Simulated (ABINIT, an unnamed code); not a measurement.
# How the form of the self-energy moves the gap of KIO3 (R3c), part 2 of 2

Aim: compare treatments of exchange, screening and correlation for the gap of KIO3 (R3c).

ABINIT 10.8.3; PBEsol and many-body steps on it, plane waves. Known limits of the many-body steps: not at the basis limit; no spin-orbit coupling; coarse k mesh.

So far. Step 5 (G0W0, Hybertsen-Louie plasmon pole): Against G0W0 in ABINIT (2×2×2 mesh, 222 bands, screening to 141.5 eV, Godby-Needs plasmon pole), the gap moves by +0.121 eV. Step 6 (G0W0, von der Linden-Horsch plasmon pole): Against G0W0 in ABINIT (2×2×2 mesh, 222 bands, screening to 141.5 eV, Godby-Needs plasmon pole), the gap moves by +0.117 eV.

### 7. One-shot Hartree-Fock

This step: one-shot Hartree-Fock on PBEsol, plane waves, norm-conserving pseudopotentials.

Input file run.abi:

```
acell 3*1.0 Angstrom
rprim 
  3.140576631896 1.813212763813 5.136469555108
  -3.140576631896 1.813212763813 5.136469555108
  0.000000000000 -3.626425527694 5.136469555084
ntypat 3
znucl 19 53 8
natom 10
typat 1 1 2 2 3 3 3 3 3 3
xred 
  0.245790140000 0.245790140000 0.245790140000
  0.745790140000 0.745790140000 0.745790140000
  0.995903270000 0.995903270000 0.995903270000
  0.495903270000 0.495903270000 0.495903270000
  0.227187760000 0.740064830000 0.853433150000
  0.853433150000 0.227187760000 0.740064830000
  0.740064830000 0.853433150000 0.227187760000
  0.727187760000 0.353433150000 0.240064830000
  0.240064830000 0.727187760000 0.353433150000
  0.353433150000 0.240064830000 0.727187760000
pp_dirpath "pseudos"
pseudos "K.upf, I.upf, O.upf"
ecut 36
ngkpt 2 2 2
nshiftk 1
shiftk 0 0 0
kptopt 1
chksymbreak 0
istwfk *1
occopt 1
irdwfk 1
optdriver 4
nband 38
gwcalctyp 5
ecutsigx 36
symsigma 1
nkptgw 1
kptgw 
  0.0000000000 0.0000000000 0.0000000000
bdgw 
  33 36
ixc_sigma 40
fftgw 31
indata_prefix "in"
outdata_prefix "out"
tmpdata_prefix "tmp"
```

Started as:

```
$ OMP_NUM_THREADS=1 mpirun -n 4 abinit run.abi > log
```

Numbers of over 12 decimals in the logs are rounded to 6 here.

Output:

```text
.Version 10.8.3 of ABINIT. v10.8.2 released Aug 2026.

 Symmetries : space group R3 c (#161); Bravais hR (rhombohedral)
[... echo of the input left out ...]
== DATASET  1 ==================================================================
-   mpi_nproc: 4, omp_nthreads: 1 (-1 if OMP is not activated)

--- !DatasetInfo
iteration_state: {dtset: 1, }
dimensions: {natom: 10, nkpt: 4, mband: 38, nsppol: 1, nspinor: 1, nspden: 1, mpw: 12262, }
cutoff_energies: {ecut:  36.0, pawecutdg:  -1.0, }
[...]
34   2.196 -17.146 -20.346   0.000   1.000   0.000 -20.346  -3.201  -1.005
       35   5.004 -13.758  -9.874   0.000   1.000   0.000  -9.874   3.883   8.887
       36   5.004 -13.758  -9.874   0.000   1.000   0.000  -9.874   3.883   8.887

== END DATASET(S) ==============================================================
================================================================================

 -outvars: echo values of variables after computation  --------
           etotal      0.0000000000E+00
            nband          38
             nkpt           4
          spgroup         161
 [... the other variables as echoed above ...]

 Calculation completed.
```

Hardware: 4 MPI ranks of Intel Xeon Platinum 8559C (Emerald Rapids), shared host.

This step gave:

```
quasiparticle gap on the points computed              : 9.892 eV
starting gap on the mesh                              : 2.808 eV
k of the valence top                                  : 0, 0, 0
k of the conduction bottom                            : 0, 0, 0
least direct quasiparticle gap on the computed points : 9.892 eV
```

Against G0W0 in ABINIT (2×2×2 mesh, 222 bands, screening to 141.5 eV, Godby-Needs plasmon pole), the gap moves by +5.422 eV.

### 8. Screening, 2×2×2 mesh, 222 bands, screening to 141.5 eV

This step: RPA screening on PBEsol, plane waves, norm-conserving pseudopotentials.

Edit run.abi of step 7 so:

```diff
@@ -31,14 +31,14 @@
 irdwfk 1
-optdriver 4
-nband 38
-gwcalctyp 5
-ecutsigx 36
-symsigma 1
-nkptgw 1
-kptgw 
-  0.0000000000 0.0000000000 0.0000000000
-bdgw 
-  33 36
-ixc_sigma 40
-fftgw 31
+optdriver 3
+nband 222
+ecuteps 5.2
+inclvkb 2
+awtr 1
+symchi 1
+gwcalctyp 2
+nfreqre 16
+freqremax 40 eV
+nfreqim 8
+spmeth 1
+nomegasf 120
 indata_prefix "in"
```

Output:

```text
.Version 10.8.3 of ABINIT. v10.8.2 released Aug 2026.

 Symmetries : space group R3 c (#161); Bravais hR (rhombohedral)
[... echo of the input left out ...]
== DATASET  1 ==================================================================
-   mpi_nproc: 4, omp_nthreads: 1 (-1 if OMP is not activated)

--- !DatasetInfo
iteration_state: {dtset: 1, }
dimensions: {natom: 10, nkpt: 4, mband: 222, nsppol: 1, nspinor: 1, nspden: 1, mpw: 12262, }
cutoff_energies: {ecut:  36.0, pawecutdg:  -1.0, }
electrons: {nelect:   6.80000000E+01, charge:   0.00000000E+00, occopt:   1.00000000E+00, tsmear:   1.00000000E-02, }

 SCREENING: Calculation of the susceptibility and dielectric matrices

 Based on a program developped by R.W. Godby, V. Olevano, G. Onida, and L. Reining.
 Incorporated in ABINIT by V. Olevano, G.-M. Rignanese, and M. Torrent.
.Using double precision arithmetic ; gwpc =  8

[... cell and pseudopotentials left out ...]
--------------------------------------------------------------------------------

 ==== K-mesh for the wavefunctions ====
 Number of points in the irreducible wedge :     4
[... list of points left out ...]
 Together with  6 symmetry operations and time-reversal symmetry
 yields     8 points in the full Brillouin Zone.

 ==== Q-mesh for the screening function ====
 Number of points in the irreducible wedge :     4
[... list of points left out ...]
 Together with  6 symmetry operations and time-reversal symmetry
 yields     8 points in the full Brillouin Zone.

 setmesh: FFT mesh size selected  =    48x   48x   48
          total number of points  =       110592

 vcoul_init : cutoff-mode = AUXILIARY_FUNCTION
 q-points for optical limit:   1
     1)      0.000010    0.000020    0.000030

- screening: taking advantage of time-reversal symmetry
- Maximum band index for partially occupied states nbvw = 34
- Remaining bands to be divided among processors   nbcw = 188
- Number of bands treated by each node ~47

 Number of electrons calculated from density =   68.0000; Expected =   68.0000
 average of density, n =  0.057417
 r_s =    1.6080
 omega_plasma =   23.1140 [eV]

 calculating chi0 at frequencies [eV] :
  1    0.000000E+00    0.000000E+00
  2    2.666667E+00    0.000000E+00
  3    5.333333E+00    0.000000E+00
[...]
23    0.000000E+00    5.886728E+01
 24    0.000000E+00    8.288577E+01

--------------------------------------------------------------------------------
  q-point number  1        q = ( 0.000000, 0.000000, 0.000000) [r.l.u.]
--------------------------------------------------------------------------------
[... chi0 elements left out ...]
  [... further frequencies ...]

 No. of calculated frequencies >  15, stop printing
 For q-point:  0.000010 0.000020 0.000030
  dielectric constant =   3.4614
  dielectric constant without local fields =   4.1169

  Average fulfillment of the sum rule on Im[epsilon] for q-point    1 :     62.40  [%]
[... wings left out ...]
  q-point number  2        q = ( 0.500000, 0.000000, 0.000000) [r.l.u.]
--------------------------------------------------------------------------------
[... chi0 elements left out ...]
  [... further frequencies ...]

 No. of calculated frequencies >  15, stop printing
  Average fulfillment of the sum rule on Im[epsilon] for q-point    2 :     67.26  [%]

 [... 2 further q-points ...]
```

Numbers from this step:

```yaml
eps_infinity_with_local_fields_on_this_mesh_along_the_program_s_q_direction: 3.461
the_same_without_local_fields: 4.117
plasma_frequency: 23.11 eV
plane_waves_in_the_screening_matrix: 645
```

### 9. G0W0, contour deformation

This step: G0W0 on PBEsol, plane waves, norm-conserving pseudopotentials.

Edit run.abi of step 8 so:

```diff
@@ -31,14 +31,14 @@
 irdwfk 1
-optdriver 3
+optdriver 4
 nband 222
+gwcalctyp 2
+ecutsigx 36
+symsigma 1
+nkptgw 1
+kptgw 
+  0.0000000000 0.0000000000 0.0000000000
+bdgw 
+  33 36
 ecuteps 5.2
-inclvkb 2
-awtr 1
-symchi 1
-gwcalctyp 2
-nfreqre 16
-freqremax 40 eV
-nfreqim 8
-spmeth 1
-nomegasf 120
+irdscr 1
 indata_prefix "in"
```

Output:

```text
.Version 10.8.3 of ABINIT. v10.8.2 released Aug 2026.

 Symmetries : space group R3 c (#161); Bravais hR (rhombohedral)
[... echo of the input left out ...]
== DATASET  1 ==================================================================
-   mpi_nproc: 4, omp_nthreads: 1 (-1 if OMP is not activated)

--- !DatasetInfo
iteration_state: {dtset: 1, }
dimensions: {natom: 10, nkpt: 4, mband: 222, nsppol: 1, nspinor: 1, nspden: 1, mpw: 12262, }
cutoff_energies: {ecut:  36.0, pawecutdg:  -1.0, }
[...]
34   2.196 -17.146 -20.346   2.754   0.761  -0.314 -17.486  -0.340   1.855
[...]
36   5.004 -13.758  -9.874  -2.258   0.793  -0.261 -12.468   1.289   6.293
       36   0.000   0.000   0.000  -0.000   0.000   0.000  -0.000  -0.000  -0.000

== END DATASET(S) ==============================================================
================================================================================

 -outvars: echo values of variables after computation  --------
           etotal      0.0000000000E+00
            nband         222
             nkpt           4
          spgroup         161
 [... the other variables as echoed above ...]

 Calculation completed.
```

Numbers from this step:

- G0W0 gap on the points computed: 4.438 eV
- starting gap on the mesh: 2.808 eV
- k of the valence top: 0, 0, 0
- k of the conduction bottom: 0, 0, 0
- least direct G0W0 gap on the computed points: 4.438 eV

Against G0W0 in ABINIT (2×2×2 mesh, 222 bands, screening to 141.5 eV, Godby-Needs plasmon pole), the gap moves by −0.032 eV.

### 10. The runs together

```
                                     run   mesh  bands  screening cutoff (eV)  DFT gap (eV)  gap on the mesh (eV)  direct (eV)  ε∞ used
          G0W0, Godby-Needs plasmon pole  2×2×2    222                  141.5         2.808                 4.470        4.470     3.44
      G0W0, Hybertsen-Louie plasmon pole  2×2×2    222                  141.5         2.808                 4.591        4.591     3.44
G0W0, von der Linden-Horsch plasmon pole  2×2×2    222                  141.5         2.808                 4.587        4.587     3.44
                   one-shot Hartree-Fock  2×2×2      -                      -         2.808                 9.892        9.892        -
               G0W0, contour deformation  2×2×2    222                  141.5         2.808                 4.438        4.438     3.46
```

### 11. Results

* G0W0, Godby-Needs plasmon pole: 4.470 eV
* G0W0, Hybertsen-Louie plasmon pole: 4.591 eV
* G0W0, von der Linden-Horsch plasmon pole: 4.587 eV
* one-shot Hartree-Fock: 9.892 eV
* G0W0, contour deformation: 4.438 eV
* known limits: not at the basis limit; no spin-orbit coupling; coarse k mesh

What this shows: G0W0, Hybertsen-Louie plasmon pole: +0.121 eV against G0W0, Godby-Needs plasmon pole. G0W0, von der Linden-Horsch plasmon pole: +0.117 eV against G0W0, Godby-Needs plasmon pole. One-shot Hartree-Fock: +5.422 eV against G0W0, Godby-Needs plasmon pole. G0W0, contour deformation: −0.032 eV against G0W0, Godby-Needs plasmon pole. Bare exchange alone opens the gap to 9.89 eV; against G0W0, correlation takes back 5.42 eV. Bands and cutoff are finite, so the gap is not at the basis limit. The miss can reach some tenths of an eV and take either sign; the mesh is an error of its own. In the G0W0 runs levels were corrected at 1 k point alone, so a gap called «on the mesh» is the least over those, and an edge elsewhere would be missed. The 2×2×2 mesh is coarse for this cell, which bears on the long-range parts of exchange and screening. The many-body steps are scalar-relativistic: spin-orbit coupling is not in them.

[Paths, hosts, dates, memory and timing lines, banners, echoed tables and standing remarks are left out of the program output.]

[Logs are printed without paths, hosts, clocks, repeated set-up lines and the standing remarks that a program may print on its own settings, such as how far it seeks lower states.]

[Runs of the session that timed out or met a known fault of the program may be left out.]

[Hosts, paths, dates, database ids (printed as entryN), source tags and the programs' standing remarks are cut or masked in the printed files.]

[G0W0 gaps are taken among the corrected bands and points alone; a level outside them can change the order at an edge.]

[Where the unnamed code stands beside ABINIT at settings called matched, ABINIT's density can come from a denser mesh and the files from another edition; pairs whose starting gaps differed by over 0.03 eV were left out, so agreement reads better than it is.]
